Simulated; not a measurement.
# From PBE to G0W0: As2S3 (layers cut from the bulk crystal)

Aim: the quasiparticle gap of As2S3 (layers cut from the bulk crystal), starting from PBE.

Program: an electronic-structure code. Level of theory: PBE, then G0W0 on it, plane waves, PAW. Results are calculated unless marked as measured.

## Step 1: The structure

The cell holds 10 atoms: 6 S and 4 As. Cell: a = 5.758 Å, b = 8.717 Å, c = 32.200 Å, α = 90.0°, β = 90.0°, γ = 89.9°. It derives from As2S3. Vacuum lies along c.

The start is a generated structure, not a measured one. At the settings of the band run the largest force is still 0.06 eV/Å. The Coulomb interaction is cut off across the vacuum.

## Step 2: Relaxing the structure

The structure is relaxed first.

This step: DFT, PBE-D3(BJ), plane waves, PAW; PAW set soft_1.

input.yaml

```yaml
crystal:
  lattice:
    - [5.7577, 0.0, 0.0]
    - [0.0211472454, 8.7168743483, 0.0]
    - [0.0, 0.0, 32.2]
  atoms:
    - { symbol: S, position: [0.31075044, 0.77483024, 0.4610664899] }
    - { symbol: S, position: [0.05701431, 0.2753013, 0.4619700621] }
    - { symbol: As, position: [0.95509744, 0.87477902, 0.4748617679] }
    - { symbol: As, position: [0.41257913, 0.37426924, 0.4759647856] }
    - { symbol: S, position: [0.80930828, 0.6493313, 0.498874318] }
    - { symbol: S, position: [0.55713654, 0.14949103, 0.501104532] }
    - { symbol: As, position: [0.46575431, 0.72951533, 0.5247060867] }
    - { symbol: As, position: [0.90404855, 0.22692591, 0.5257970202] }
    - { symbol: S, position: [0.01227763, 0.98170595, 0.5383532949] }
    - { symbol: S, position: [0.3555549, 0.48630897, 0.5389335101] }
  periodic: [true, true, false]
kpoints:
  mp_grid: { grid: [4, 2, 1] }
hamiltonian:
  xc: pbe
  dispersion: d3bj
  pseudopotentials: { kind: paw, paw: { folder: soft_1 } }
scf:
  occupations: { method: fermi_dirac, width: 0.02 }
relax:
  f_tol: 0.01
  max_steps: 100
  cell: {}
```

The run is started by

```bash
dft run input.yaml --threads 4 --pin off --max-ram 17510MiB --backend cpu --events-out ev --progress --plain --runs-dir out
```

Numbers of over 12 decimals in the logs are rounded to 6 here.

Output:

```text
Engine: dft, aarch64-unknown-linux-gnu
Pseudopotentials: kind: paw
Pseudopotential: S, paw, valence charge 6, recommended cutoff 420 eV (normal), soft_1/S.paw
Pseudopotential: As, paw, valence charge 15, recommended cutoff 420 eV (normal), soft_1/As.paw
Functional definition: PBE
  parameter kappa = 0.804
  parameter beta = 0.066725
  exchange = pbe_x(kappa = kappa, mu = beta*pi^2/3)
  correlation = pbe_c(beta = beta)
Crystal: 10 atoms, lattice volume = 1616.091 Å³
Basis set: ecut = 420 eV, 31631 PW (Γ), exchange–correlation on 80×120×432 points (8 copies of the dense FFT grid, shifted against one another)
Bands: 58, of which v1, the nominal top of the filled ones, is band 48 counted from 1 (47 counted from 0)
Symmetry: 1 space group operations
Space group: P1 (ITA 1), of the structure as read, at distance tolerance 1.2e-4 Å
k-points: 6 of 8 (time reversal used)
Non-local potential: S, projectors of the file, l = 0: 2, l = 1: 2, l = 2: 1
Non-local potential: As, projectors of the file, l = 0: 2, l = 1: 2, l = 2: 3, l = 3: 1
PAW form: soft (Blöchl's): semilocal exchange-correlation on the pseudo side does not see the compensation charge
PAW one-centre angular grid: S, 110 points (default); XC on 64 Gauss nodes
PAW one-centre angular grid: As, 590 points (default); XC on 64 Gauss nodes
Initial density: superposition of atomic densities (neutral atoms: chi_scale 0, normalization atom)
Initial wavefunctions: pseudopotential atomic-orbital guess
Functional: x = pbe(κ = 0.804, μ = 0.219515), c = pbe(β = 0.066725)
SCF iter   1: F=—  HF=-24841.378206 eV  |F-HF|=—  |Δ(HF+E_count)|=         —  Δρ=1.59e-2  dr2=5.61e0  ethr=3.10e-3  ⟨swp⟩=10.5  Hψ=1832  notcnv=0
preconditioner: auto → Resta (q_TF=auto, 1.704 Å⁻¹)  ε∞=1.5  [insulator: Δε(μ)=2.799 eV  Ē_g=9.327 eV  σ=0.020 eV  W_gap=1.00  n_scr=134 (ndim 8)  ℏωp=6.9 eV  f_vac=0.807  D(μ)=0.00/eV (n_scr^D=0)  ε∞_Penn≈1.5  vacuum switching on, ρ_ref=6.3e-3 e/Å³]
SCF iter   2: F=—  HF=-24840.091879 eV  |F-HF|=—  |Δ(HF+E_count)|=    1.29e0  Δρ=7.41e-3  dr2=7.60e-1  ethr=3.10e-3  ⟨swp⟩=3.8  Hψ=660  notcnv=0  defer=22
SCF iter   3: F=—  HF=-24839.951084 eV  |F-HF|=—  |Δ(HF+E_count)|=   1.41e-1  Δρ=3.53e-3  dr2=1.32e-1  ethr=7.91e-4  ⟨swp⟩=4.2  Hψ=722  notcnv=0  defer=22
SCF iter   4: F=—  HF=-24839.946230 eV  |F-HF|=—  |Δ(HF+E_count)|=   4.85e-3  Δρ=1.23e-3  dr2=2.03e-2  ethr=1.38e-4  ⟨swp⟩=3.0  Hψ=574  notcnv=0  defer=22
SCF iter   5: F=—  HF=-24839.947756 eV  |F-HF|=—  |Δ(HF+E_count)|=   1.53e-3  Δρ=4.61e-4  dr2=2.04e-2  ethr=2.12e-5  ⟨swp⟩=4.8  Hψ=707  notcnv=0  defer=22
SCF iter   6: F=—  HF=-24839.945032 eV  |F-HF|=—  |Δ(HF+E_count)|=   2.72e-3  Δρ=9.04e-5  dr2=1.23e-4  ethr=2.12e-5  ⟨swp⟩=3.0  Hψ=480  notcnv=0  defer=22
SCF iter   7: F=—  HF=-24839.945105 eV  |F-HF|=—  |Δ(HF+E_count)|=   7.33e-5  Δρ=5.99e-5  dr2=4.55e-5  ethr=1.28e-7  ⟨swp⟩=3.0  Hψ=707  notcnv=0  defer=22
SCF iter   8: F=—  HF=-24839.945044 eV  |F-HF|=—  |Δ(HF+E_count)|=   6.14e-5  Δρ=2.75e-5  dr2=2.48e-5  ethr=4.74e-8  ⟨swp⟩=3.2  Hψ=805  notcnv=0  defer=22
SCF iter   9: F=—  HF=-24839.945042 eV  |F-HF|=—  |Δ(HF+E_count)|=   1.85e-6  Δρ=7.17e-6  dr2=1.92e-6  ethr=2.58e-8  ⟨swp⟩=2.2  Hψ=449  notcnv=0  defer=22
SCF iter  10: F=—  HF=-24839.945042 eV  |F-HF|=—  |Δ(HF+E_count)|=   1.91e-7  Δρ=3.06e-6  dr2=2.10e-7  ethr=2.00e-9  ⟨swp⟩=3.2  Hψ=694  notcnv=0  defer=22
SCF iter  11: F=-24839.945042 eV  HF=-24839.945042 eV  |F-HF|=1.29e-8  |Δ(HF+E_count)|=   7.52e-8  Δρ=1.21e-6  dr2=2.43e-8  ethr=1.04e-10  ⟨swp⟩=6.2  Hψ=1419  notcnv=0
SCF 1 converged in 11 iterations: F = -24839.945042 eV  dr2 = 2.43e-8
  greatest PAW one-centre occupation: 0.999 electrons in one spin orbital (limit 2), on the As atom at site 3 (counted from 0), in its partial waves of l = 2
relax step   1: F+E_penalty+E_count = -24839.94504202 eV  Δ(F+E_penalty+E_count) = +0.000e0 eV  max|allowed force component| = 3.054e-1 eV/Å  Δτ_max = 0.0000 Å  P = +0.722 N/m  Ω = 1616.091 Å³  fix = [c, alpha, beta]  reactions: c +0.000 N/m; alpha +0.000, beta +0.000 N/m/rad  (11 SCF iters, dr2 threshold 1.00e-7 eV, accepted)
[... from here on, the SCF cycles and remarks between the steps are left out ...]
relax step   2: F+E_penalty+E_count = -24839.97009231 eV  Δ(F+E_penalty+E_count) = -2.505e-2 eV  max|allowed force component| = 1.465e-1 eV/Å  Δτ_max = 0.0332 Å  P = +0.232 N/m  Ω = 1626.513 Å³  energy of the carried Pulay correction = -2.016e-4 eV  fix = [c, alpha, beta]  reactions: c +0.000 N/m; alpha -0.000, beta +0.000 N/m/rad  (7 SCF iters, dr2 threshold 1.00e-6 eV, accepted)
relax step   3: F+E_penalty+E_count = -24839.97801664 eV  Δ(F+E_penalty+E_count) = -7.924e-3 eV  max|allowed force component| = 4.504e-2 eV/Å  Δτ_max = 0.0547 Å  P = -0.037 N/m  Ω = 1638.373 Å³  energy of the carried Pulay correction = -4.294e-4 eV  fix = [c, alpha, beta]  reactions: c -0.000 N/m; alpha +0.000, beta -0.000 N/m/rad  (7 SCF iters, dr2 threshold 1.00e-6 eV, accepted)
relax step   4: F+E_penalty+E_count = -24839.97941650 eV  Δ(F+E_penalty+E_count) = -1.400e-3 eV  max|allowed force component| = 8.499e-3 eV/Å  Δτ_max = 0.0168 Å  P = -0.022 N/m  Ω = 1632.399 Å³  energy of the carried Pulay correction = -3.149e-4 eV  fix = [c, alpha, beta]  reactions: c +0.000 N/m; alpha +0.000, beta -0.000 N/m/rad  (7 SCF iters, dr2 threshold 1.27e-7 eV, accepted)
relax step   5: F+E_penalty+E_count = -24839.97986721 eV  Δ(F+E_penalty+E_count) = -4.507e-4 eV  max|allowed force component| = 1.175e-2 eV/Å  Δτ_max = 0.0125 Å  P = -0.014 N/m  Ω = 1628.305 Å³  energy of the carried Pulay correction = -2.361e-4 eV  fix = [c, alpha, beta]  reactions: c +0.000 N/m; alpha -0.000, beta +0.000 N/m/rad  (11 SCF iters, accepted)
relax step   6: F+E_penalty+E_count = -24839.97922013 eV  Δ(F+E_penalty+E_count) = +6.471e-4 eV  max|allowed force component| = 4.633e-2 eV/Å  Δτ_max = 0.0190 Å  P = -0.006 N/m  Ω = 1626.315 Å³  energy of the carried Pulay correction = -1.978e-4 eV  fix = [c, alpha, beta]  (8 SCF iters, dr2 threshold 8.63e-9 eV, rejected (line search))
relax step   7: F+E_penalty+E_count = -24839.98007334 eV  Δ(F+E_penalty+E_count) = -2.061e-4 eV  max|allowed force component| = 3.390e-3 eV/Å  Δτ_max = 0.0081 Å  P = -0.002 N/m  Ω = 1626.994 Å³  energy of the carried Pulay correction = -2.108e-4 eV  fix = [c, alpha, beta]  reactions: c -0.000 N/m; alpha -0.000, beta +0.000 N/m/rad  (11 SCF iters, accepted)
relax step   8: F+E_penalty+E_count = -24839.98034550 eV  Δ(F+E_penalty+E_count) = -2.722e-4 eV  max|allowed force component| = 3.367e-3 eV/Å  Δτ_max = 0.0000 Å  P = -0.001 N/m  Ω = 1626.994 Å³  fix = [c, alpha, beta]  reactions: c -0.000 N/m; alpha -0.000, beta +0.000 N/m/rad  stress off target by 9.91e-3 N/m on what of the cell is left free  SCF on the basis re-selected at this cell (its energy is not comparable with the rows above)  (10 SCF iters)
basis re-selected at this cell: Δ(F+E_penalty+E_count) = -2.722e-4 eV, ΔP = +0.001 N/m vs the last step (what re-selecting the basis moved, of the pressure what is left beyond the Pulay correction that the steps carried, after the strain that the cell walked since its last selection, with what the two solves' SCF thresholds leave and, on support functions, any second-order correction that the steps lacked; it is no m [...]
SCF converged after 10 iterations
Free energy (F): -24839.980345 eV
Harris-Foulkes:  -24839.980345 eV  (|F-HF|=2.53e-9)
Internal energy: -24839.980345 eV  (E = F + TS)
E sigma→0 (E₀):  -24839.980345 eV
Fermi energy:    -4.524926 eV
--- Per-component energies (eV) ---
  E_band       = -2286.454260
  E_kinetic    = 1010.218460
  E_local      = -124238.973772  (includes V_loc(G=0)·N_el)
  E_nonlocal   = -1360.387807
  E_hartree    = 61797.007003
  E_xc         = -807.806793
  E_vxc        = -780.887654  (∫ρ·V_xc dr)
  E_paw        = -11706.537400  (= ΣΔE_a)
  E_vpaw       = -510.437334  (= ΣTr[D̂ρ^β])
  E_aug_tail   = -0.000028  (compensation charges beyond the density's cutoff)
  E_ewald      = 50468.300386
  E_disp       = -1.800396  (pairwise vdW)
  E_smearing   = -0.000000  (= −TS)
  E_closure    = -0.000000  (closes the sum)
  Σ components = -24839.980345   (vs F -24839.980345, Δ=0.00e0)
--- Forces (eV/Å), atoms counted from 1 ---
  atom   1  S     -0.00207423     0.00103409    -0.00068737
  atom   2  S      0.00181876     0.00173618    -0.00180746
  atom   3  As     0.00240261     0.00016632    -0.00292566
  atom   4  As    -0.00206997    -0.00078388    -0.00222697
  atom   5  S      0.00144648    -0.00090667     0.00095563
  atom   6  S     -0.00102176     0.00023455    -0.00147598
  atom   7  As    -0.00145565    -0.00028499     0.00336730
  atom   8  As     0.00013508    -0.00142616     0.00301417
  atom   9  S      0.00170011     0.00005430     0.00102987
  atom  10  S     -0.00088122     0.00017653     0.00075616
  max |Σ_I F_I| component: 3.05e-7 eV/Å
--- 2D stress c σ (N/m, compression-positive) ---
        0.006946       0.000005      -0.000000
        0.000005      -0.009906      -0.000000
       -0.000000      -0.000000       0.000000
  P = ½ c Tr σ = -0.0015 N/m
--- Relaxed structure (7 steps of the walk, 6 accepted, 1 SCFs on fresh bases) ---
  F+E_penalty+E_count = -24839.98034550 eV   max|allowed force component| = 3.367e-3 eV/Å   (the final SCF, on the basis selected at the relaxed cell)
  cell:  # Å, volume = 1626.9939 Å³
    - [5.867095, -0.0055457, 0]
    - [0.013153, 8.612045, 0]
    - [0, 0, 32.2]
  atoms:
    - { symbol: S, position: [0.305973, 0.771151, 0.460596] }
    - { symbol: S, position: [0.061859, 0.270540, 0.460935] }
    - { symbol: As, position: [0.957811, 0.876993, 0.475705] }
    - { symbol: As, position: [0.409983, 0.376512, 0.475907] }
    - { symbol: S, position: [0.805683, 0.647510, 0.499204] }
    - { symbol: S, position: [0.562032, 0.147569, 0.499899] }
    - { symbol: As, position: [0.465604, 0.732318, 0.524534] }
    - { symbol: As, position: [0.903089, 0.231580, 0.524937] }
    - { symbol: S, position: [0.015349, 0.983442, 0.539982] }
    - { symbol: S, position: [0.352139, 0.484843, 0.539933] }
```

Wall time 1.7 min (4 threads of Arm Neoverse V1, shared host); peak memory 2 GiB.

The steps of the relaxation:

```tsv
step	energy less that of the first step (eV)	largest force component (eV/Å)	volume (Å³)
1	0.0000	0.3054	1616.09
2	-0.0251	0.1465	1626.51
3	-0.0330	0.0450	1638.37
4	-0.0344	0.0085	1632.40
5	-0.0348	0.0117	1628.30
6	-0.0342	0.0463	1626.31
7	-0.0350	0.0034	1626.99
8*	-0.0353	0.0034	1626.99
```

Relaxation steps marked * repeat the geometry before them on a plane-wave basis chosen anew for their cell, so energy and pressure can jump there. Relaxation step 6 was tried and not accepted.

```tsv
cell as run	before	after	change
a (Å)	5.758	5.867	+1.9 %
b (Å)	8.717	8.612	-1.2 %
γ (°)	89.86	89.97	+0.1 %
```

The atoms that moved most (Å, along periodic axes as changes of fractional coordinates times the final cell, across vacuum about the mean position):

```tsv
atom	dx	dy	dz	length
S2	0.028	-0.041	-0.033	0.060
S9	0.018	0.015	0.052	0.057
S6	0.029	-0.017	-0.039	0.051
As8	-0.006	0.040	-0.028	0.049
S1	-0.028	-0.032	-0.015	0.045
S10	-0.020	-0.013	0.032	0.040
As3	0.016	0.019	0.027	0.037
S5	-0.021	-0.016	0.011	0.028
```

The relaxed structure:

```cif
data_structure
_symmetry_space_group_name_H-M 'P 1'
_symmetry_Int_Tables_number 1
_cell_length_a 5.8671
_cell_length_b 8.6121
_cell_length_c 32.2000
_cell_angle_alpha 90.000
_cell_angle_beta 90.000
_cell_angle_gamma 89.967
_cell_volume 1626.99
loop_
_atom_site_label
_atom_site_type_symbol
_atom_site_fract_x
_atom_site_fract_y
_atom_site_fract_z
_atom_site_occupancy
S1 S 0.30597 0.77115 0.46060 1
S2 S 0.06186 0.27054 0.46093 1
As3 As 0.95781 0.87699 0.47571 1
As4 As 0.40998 0.37651 0.47591 1
S5 S 0.80568 0.64751 0.49920 1
S6 S 0.56203 0.14757 0.49990 1
As7 As 0.46560 0.73232 0.52453 1
As8 As 0.90309 0.23158 0.52494 1
S9 S 0.01535 0.98344 0.53998 1
S10 S 0.35214 0.48484 0.53993 1
```

(Part 1 of 2 ends here.)

[Paths, hosts, dates, memory and timing lines, banners, echoed tables and standing remarks are left out of the program output.]

[Logs are printed without paths, hosts, clocks, repeated set-up lines and the standing remarks that a program may print on its own settings, such as how far it seeks lower states.]

[Runs of the session that timed out or met a known fault of the program may be left out.]

[Cells called generated may have been cut or substituted from an entry of the Crystallography Open Database or the Materials Project.]

[Hosts, paths, dates, database ids (printed as entryN), source tags and the programs' standing remarks are cut or masked in the printed files.]
